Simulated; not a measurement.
# Charge state +1 of Hf_Ca in CaO (Fm-3m), part 2 of 2

How does the lattice of CaO (Fm-3m) respond to Hf_Ca at charge +1, and which states lie at the filling edge? The model is a cell of 54 host atoms with 1 Ca taken out and 1 Hf put in.

Plane-wave PAW DFT, r2SCAN; relaxation and single points of a defect supercell at fixed charge in a uniform background.

So far: Set-up; Geometry, r2SCAN.

### 3. Single point

Level of this step: plane-wave PAW DFT, r2SCAN; single point of a charged defect supercell on the structure relaxed with r2SCAN; PAW set soft_1.

The relaxed structure is kept and the sampling changed to a 2×2×2 shifted mesh. This run also reports how far each state near the gap is spread, and the spin density at the nuclei.

The sampling is now a 2×2×2 shifted mesh.

qp1_M1.point/input.yaml

```yaml
crystal:
  checkpoint: "../qp1_M1.relax.run"
  host: checkpoint
total_charge: 1
basis:
  ecutwfc: 500
  xc_grid: 2
hamiltonian:
  xc: r2scan
  pseudopotentials: { kind: paw, paw: { folder: soft_1 } }
kpoints:
  mp_grid: { grid: [2, 2, 2], shift: [0.5, 0.5, 0.5] }
magnetization:
  spin_polarized: true
  initial_magnetization: 1
  spin_locking: { lock_magnetization: hard }
scf:
  occupations: { method: fermi_dirac, width: 0.01 }
  max_iter: 60
output:
  forces: true
  eigenvalues: true
  charged_corrections:
    epsilon: 3.85
    static_epsilon: 16.67
    defect_position: [0.666667, 0.666667, 0.333333]
  eigenstates: { localisation: true }
  populations: true
  efg: {}
checkpoint:
  read: "../qp1_M1.relax.run"
  write: "../qp1_M1.point.run"
  compress: false
  write_wavefunctions: false
  write_every: 100000
```

Run with:

```
> dft run input.yaml --threads 4 --pin off --max-ram 15073MiB --backend cpu --events-out ev --progress --plain --runs-dir out
```

Numbers of over 12 decimals in the logs are rounded to 6 here.

The program printed:

```text
[...]
crystal.checkpoint: the structure is that of <dir>, a `relax` run, at its step 6: its result, under r2scan at a charge of 1 e; 54 atoms read, 0 with a starting moment; crystal.structure_sha256 for this input is
Hf: output.efg is read without spin–orbit coupling, which moves field gradients at and beside such atoms by some per cent and up to a factor of two; PAW files take it under magnetization.noncollinear and magnetization.spin_orbit
[...]
Crystal: 54 atoms, lattice volume = 744.345 Å³
Basis set: ecut = 500 eV, 18883 PW (Γ), exchange–correlation on 150×150×150 points (8 copies of the dense FFT grid, shifted against one another)
Bands: 278, of which v1, the nominal top of the filled ones, is band 224 counted from 1 (223 counted from 0)
Symmetry: 1 space group operations
[...]
k-points: 4 of 8 (time reversal used)
[...]
Stability of the state it starts from, as read at its close in the collinear treatment: not read, because the mixer in use, unlike msr1, does not test its closes by its own steps (another_mixer); its run was given moments
Starting moments: Σ|m| = 1 μB on 54 of 54 sites; this step starts from the density that it was given
[...]
SCF iter  11: F=-78562.283036 eV  HF=-78562.283036 eV  |F-HF|=2.05e-9  |Δ(HF+E_count)|=   1.52e-8  Δρ=9.89e-7 (↑9.89e-7 ↓9.00e-7)  dr2=1.07e-8  dr2_τ=3.59e-10  dr2_m=1.83e-10  M=1.000 μB ∫|m|=1.104 μB  ethr=1.53e-11  ⟨swp⟩=3.0  Hψ=5539  notcnv=0
SCF 1 converged in 11 iterations: F = -78562.283036 eV  dr2 = 1.07e-8
[...]
this state was not tested for a lower state beside it, because the mixer in use, unlike msr1, does not test its closes by its own steps (another_mixer; see scf.mixing.algorithm and scf.lower_state_search)
SCF converged after 11 iterations
Magnetization: 1.0000 μB (224.0000 up, 223.0000 down)
Absolute magnetization: 1.1066 μB (∫|ρ↑−ρ↓|, with the PAW one-centre terms)
[...]
Per-site moments (μB) at R_I (Å): [(0.016239, 0.984563), (-0.00101922, 0.986101), (0.00877886, 0.988582), [... 51 left out ...]
Free energy (F): -78562.283036 eV
[...]
Internal energy: -78562.281786 eV  (E = F + TS)
E sigma→0 (E₀):  -78562.282411 eV
Entropy (-TS):   -0.001250 eV (-0.023 meV/atom)
Fermi energy:    12.092984 (↑ 12.170803, ↓ 9.822648) eV
[...]
--- Forces (eV/Å), atoms counted from 1 ---
  atom   1  Ca     0.02149240    -0.03431672     0.04464145
  atom   2  O      0.00904686    -0.00935384    -0.01100547
  [... 6 atoms left out ...]
  atom   9  Ca    -0.02589745     0.06092012     0.05647144
  [... 18 atoms left out ...]
  atom  28  O     -0.03220975     0.04106130     0.13803584
  [... 3 atoms left out ...]
  atom  32  O      0.05149419    -0.00930482     0.04429462
  [... 1 atom left out ...]
  atom  34  O     -0.13035211    -0.04847873     0.03157554
  [... 9 atoms left out ...]
  atom  44  O      0.13053450     0.04423299    -0.03071910
  atom  45  Ca    -0.05280658    -0.07986869    -0.04946259
  atom  46  O     -0.05074341     0.00741074    -0.04632177
  atom  47  Ca     0.05967644     0.05764092    -0.01768546
  [... 2 atoms left out ...]
  atom  50  O      0.03190867    -0.04181320    -0.13603931
  atom  51  Hf     0.00045222    -0.00403224    -0.00169074
  [... 3 atoms left out ...]
  max |Σ_I F_I| component: 7.25e-2 eV/Å
--- PAW observables at the nuclei: V_zz in 10²¹ V/m², potentials from the cell's mean, atoms counted from 1 ---
  [... 16 lines on atoms farther from the defect left out ...]
  atom   9  Ca V_zz =    +1.479975   η = 0.4989   by run symmetry: allowed
            electrostatic potential = -2217.014631 V   contact ρ = 41613.733238 e/Å³   contact ρ_s (e/Å³): all electrons -0.012414, valence +0.006967
  [... 36 lines on atoms farther from the defect left out ...]
  atom  28  O  V_zz =    +1.664638   η = 0.0222   by run symmetry: allowed
[...]
atom  32  O  V_zz =    +1.329835   η = 0.0069   by run symmetry: allowed
[...]
atom  34  O  V_zz =    +1.646439   η = 0.0257   by run symmetry: allowed
[...]
atom  44  O  V_zz =    +1.648148   η = 0.0243   by run symmetry: allowed
[...]
atom  45  Ca V_zz =    +1.364031   η = 0.3118   by run symmetry: allowed
[...]
atom  46  O  V_zz =    +1.320382   η = 0.0067   by run symmetry: allowed
[...]
atom  47  Ca V_zz =    +1.453784   η = 0.4731   by run symmetry: allowed
[...]
atom  50  O  V_zz =    +1.661946   η = 0.0196   by run symmetry: allowed
[...]
atom  51  Hf V_zz =    -4.688248   η = 0.0694   by run symmetry: allowed
[...]
--- Charged-cell corrections in eV (Makov–Payne, q = +1.000 e, ε = 3.850 of the electrons, 16.670 with the ions) ---
[...]
E_corr1          = +0.595995  (monopole, q²α_M/2εL)
  F Makov-Payne    = n/a  (the rows are of the electrons' constant alone; dft place-levels tells what screens the charge)
[...]
--- Band table (eV; the first three rows and the last of 8) ---
[...]
[... further k-points left out ...]
--- Löwdin populations: 54 sites ---
  site symbol       q [e]    m [muB]
     0     Ca      8.3305     0.0011
     1      O      7.3601    -0.0017
  [... 6 atoms left out ...]
     8     Ca      8.3252     0.0023
  [... 18 atoms left out ...]
    27      O      7.1513    -0.0002
  [... 3 atoms left out ...]
    31      O      7.1393    -0.0006
  [... 1 atom left out ...]
    33      O      7.1507    -0.0002
  [... 9 atoms left out ...]
    43      O      7.1507    -0.0002
    44     Ca      8.3265     0.0034
    45      O      7.1390    -0.0006
    46     Ca      8.3252     0.0023
  [... 2 atoms left out ...]
    49      O      7.1511    -0.0002
    50     Hf     24.8003     0.1681
  [... 3 atoms left out ...]
  spilling = 0.018297 (of n_electrons = 447.000000)
```

Elapsed: 3.7 min, on 4 threads of Arm Neoverse V2, shared host; peak memory 5.6 GiB; 14 min of CPU time.

Under r2SCAN at a 2×2×2 shifted mesh the largest force component on this structure is 0.14 eV/Å, so it isn't at rest in these settings.

From eigenstates.tsv, first k-point; energies on the run's zero. The participation number counts the atoms that a state is spread over, of 54; bands count from 0.

```tsv
spin	band	energy (eV)	occupation	participation	largest share on	share
down	217	7.348	1.00	17.2	O26	0.12
down	218	7.350	1.00	20.7	O54	0.08
down	219	7.360	1.00	18.7	O54	0.08
down	220	7.468	1.00	21.9	O52	0.07
down	221	7.602	1.00	22.6	O52	0.07
down	222	7.603	1.00	22.6	O52	0.07
down	223	12.234	0.00	33.7	Hf51	0.10
down	224	12.254	0.00	35.8	Hf51	0.09
down	225	12.292	0.00	33.6	Hf51	0.10
down	226	12.783	0.00	43.2	Hf51	0.04
down	227	12.830	0.00	42.7	Hf51	0.05
up	218	7.350	1.00	20.8	O54	0.07
up	219	7.360	1.00	18.7	O54	0.08
up	220	7.467	1.00	21.8	O52	0.07
up	221	7.603	1.00	22.6	O52	0.06
up	222	7.604	1.00	22.6	O52	0.07
up	223	12.145	0.93	29.0	Hf51	0.12
up	224	12.197	0.07	33.7	Hf51	0.10
up	225	12.235	0.00	31.2	Hf51	0.12
up	226	12.747	0.00	42.8	Hf51	0.04
up	227	12.783	0.00	41.7	Hf51	0.05
up	228	12.786	0.00	42.1	Hf51	0.05
```

Löwdin populations of the atoms near the centre, and their excess over far atoms of the same element, which can also hold differences between inequivalent host sites (the log counts sites from 0):

```tsv
atom	distance from the centre (Å)	electrons	excess
Hf51	0.01	24.800	-
O46	2.14	7.139	-0.221
O32	2.15	7.139	-0.221
O34	2.17	7.151	-0.209
O28	2.17	7.151	-0.209
O44	2.17	7.151	-0.209
O50	2.18	7.151	-0.209
Ca47	3.40	8.325	-0.008
```

The largest moments in the atoms' spheres: Hf51 0.05, Ca29 0.02, Ca1 0.02, Ca23 0.02, Ca7 0.02, Ca35 0.01 μB.

Isotropic hyperfine couplings from the contact spin densities (Fermi contact term with core polarisation, no dipolar part), the largest:

```tsv
atom	isotope	distance from the centre (Å)	contact spin density (e/Å³)	A (MHz)
Hf51	177Hf	0.01	-0.882	-23.7
Ca29	43Ca	4.80	-0.0381	1.7
Ca1	43Ca	4.81	-0.0381	1.7
Ca23	43Ca	4.80	-0.0379	1.7
Ca7	43Ca	4.81	-0.0379	1.7
Ca11	43Ca	4.82	-0.0327	1.5
Ca19	43Ca	4.84	-0.0326	1.5
O6	17O	7.18	-0.0148	1.3
O28	17O	2.17	-0.0130	1.2
O50	17O	2.18	-0.0130	1.2
```

From the caveats of place-levels on the r2SCAN run of this state at a 2×2×2 shifted mesh, each cut to its opening words:

- charge +1 (1 μB): how wide its charge is, is not read beside other atoms or cores, and a band state would take no correction
- charge +1 (1 μB): its alignment with the host at atomic sites is doubtful: the cell is too small to show whether the defect's potential has decayed: take a larger one
- charge +1 (1 μB): its moments are held at its close (magnetization.spin_locking), by a field of 0.065 eV a Bohr magneton, and its energy and levels are of the state that this [...]
- charge +1 (1 μB): flagged: stability check not made

### 4. What came out

```yaml
charge: +1
total_moment: 1.00 μB, locked in the input
energy_gained_in_the_first_finished_relaxation_of_this_state_as_set_up: 1.87 eV, from the randomly displaced start
largest_displacement_from_the_ideal_sites: 0.25 Å
neighbours_of_hf51: O 2.15, O 2.15, O 2.17, O 2.17, O 2.17, O 2.18 Å
move_of_hf51_off_its_site: 0.00 Å
states_at_the_filling_edge: highest filled above lowest empty
```

What this shows: At charge +1 the cell relaxes by 1.87 eV from its start (a figure that depends in part on that start) in its first finished relaxation; after the last one (r2SCAN) atoms stand up to 0.25 Å from the ideal sites. place-levels (r2SCAN) holds charge +1 at 1 μB, and puts (+2/+1) at 4.01 eV and (+1/0) at 4.21 eV above the valence top, with a gap of 4.20 eV. The energy fell by 1.871 eV from the randomly displaced start; against the sites as typed, O32 ends farthest off, by 0.25 Å, once the mean shift is taken out. Against a neutral run at the same places, place-levels reads the difference in charge as wide (3.43 Å where it is widest against the cell, wide from 1.44 Å); the carrier so read can be that of either run. Under r2SCAN at a 2×2×2 shifted mesh, the highest filled level lies above the lowest empty one, over k-points or spin channels, under a smearing of 0.01 eV. Under r2SCAN the spin or a carrier reads as spread out; as far as it is, those hyperfine couplings shrink as the cell grows and aren't those of a centre alone. Keep in mind: r2SCAN makes the gap too small and tends to spread out bound carriers; spin–orbit coupling, which can matter with heavy atoms, is left out; force components of up to 0.14 eV/Å remain in a run at the final settings.

[Logs are printed without paths, hosts, clocks, repeated set-up lines and the standing remarks that a program may print on its own settings, such as how far it seeks lower states.]

[Hosts, paths, dates, database ids (printed as entryN), source tags and the programs' standing remarks are cut or masked in the printed files.]

[A defect's name tells the site on which it was built; relaxed atoms can leave that site.]

[For some hosts the program warned that the k-mesh of the response run may be too coarse for force constants and the static dielectric constant; such warnings are not shown here.]
